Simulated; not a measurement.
# EuZnGe: which magnetic order is lowest

A self-consistent run ends on one state, which hangs on the start. Several orders of EuZnGe are therefore started and their energies compared.

Program: an electronic-structure code. Level of theory: PBEsol; plane-wave spin-polarised DFT, collinear, default PAW files, self-consistent single point. Results are calculated unless marked as measured.

## 1. The starting structure

It takes space group P6_3/mmc (No. 194, hexagonal). The conventional cell has a = 4.280 Å, b = 4.280 Å, c = 8.662 Å, α = 90.00°, β = 90.00°, γ = 120.00°. Eu has 6 Zn at 3.29 Å and 6 Ge at 3.29 Å nearest. Nearest to Zn lie 3 Ge at 2.47 Å and 6 Eu at 3.29 Å. Ge has 3 Zn at 2.47 Å and 6 Eu at 3.29 Å nearest. Farther neighbours are not listed.

## 2. Run 1 (ferro ++)

A self-consistent run from these starting moments shows which magnetic state they lead to.

All moments start parallel, the simplest order.

input.yaml reads:

```yaml
crystal:
  lattice:
    - [4.2801082499, 0.0, 0.0]
    - [-2.140054125, 3.7066824754, 0.0]
    - [0.0, 0.0, 8.66232078]
  atoms:
    - { symbol: Eu, position: [0.0, 0.0, 0.5], spin: 7.0 }
    - { symbol: Eu, position: [0.0, 0.0, 0.0], spin: 7.0 }
    - { symbol: Zn, position: [0.66666667, 0.33333333, 0.75] }
    - { symbol: Zn, position: [0.33333333, 0.66666667, 0.25] }
    - { symbol: Ge, position: [0.66666667, 0.33333333, 0.25] }
    - { symbol: Ge, position: [0.33333333, 0.66666667, 0.75] }
magnetization:
  spin_polarized: true
kpoints:
  mp_grid: { grid: [10, 10, 4] }
hamiltonian:
  xc: pbesol
scf:
  occupations: { method: fermi_dirac, width: 0.1 }
  lower_state_search: "off"
checkpoint:
  write: ground.run
  compress: false
  write_wavefunctions: false
  write_every: 100000
```

Run with:

```console
dft run input.yaml --threads 4 --pin off --max-ram 8192MiB --backend cpu --events-out ev --progress --plain --runs-dir out
```

Planned after this: start 2: antiferro q=(0,1/2,1/2) +−+−; order 3, typed as antiferro +−; order 4, typed as antiferro q=(0,0,1/2) +−+−; the states side by side; check by the couplings. Settings of the main run: cutoff 420 eV, 10×10×4 k-mesh, Fermi-Dirac occupations, smearing width 0.1 eV, search for lower states off, start orbitals atoms, PAW set soft 2.

Q: Predict the largest site moment in that state.

The site moments add up to 13.44 μB, near the cell's 14.01 μB; the rest lies between the atoms. Of the runs that finished, the ferromagnetic state from the start «ferro ++» lies lowest, with moments up to 6.75 μB, 15 meV a magnetic atom below the next, an antiferromagnetic state. The moments on Eu change by no more than 1 % between the orders, so they keep their size.

```
lowest state found                : ferromagnetic (started as ferro ++)
largest site moment in that state : 6.75 μB
net moment a cell in that state   : 14.0 μB
next state                        : antiferromagnetic, 15.4 meV a magnetic atom higher
```

The couplings rank the orders as the self-consistent runs do; the largest miss is 3.90 meV, on an order at 25.3 meV. These are free energies at a smearing of 0.1 eV; extrapolated to zero width the step to the next state is 18.3 meV a magnetic atom.

Wall times in the study that this comes from, which may hold more runs than are used here (PBEsol, spin-polarised, EuZnGe, cutoff 420 eV), all on 4 threads of Intel Xeon Platinum 8488C (Sapphire Rapids), shared host:

| run | atoms | k-mesh | runs | wall time |
| --- | --- | --- | --- | --- |
| SCF | 6 | 10×10×4 | 2 | 20 to 32 s each |
| SCF | 12 | 9×9×9 | 1 | 3 min |
| SCF | 12 | 10×10×2 | 1 | 52 s |
| SCF, exchange couplings and bands, from a saved state | 6 | 10×10×4 | 1 | 13 min |

Each time is that of one step. Some steps read the files of earlier runs, which need not all be listed here.

[Logs and program files are shortened in this print: banners, set-up blocks, solver, clock and traceback lines can be left out without a mark of their own.]

[Logs are printed without paths, hosts, clocks, repeated set-up lines and the standing remarks that a program may print on its own settings, such as how far it seeks lower states.]

[Hosts, paths, dates, database ids (printed as entryN), source tags and the programs' standing remarks are cut or masked in the printed files.]

[Where a cell is said to come from a database of computed structures, the database is the Materials Project.]
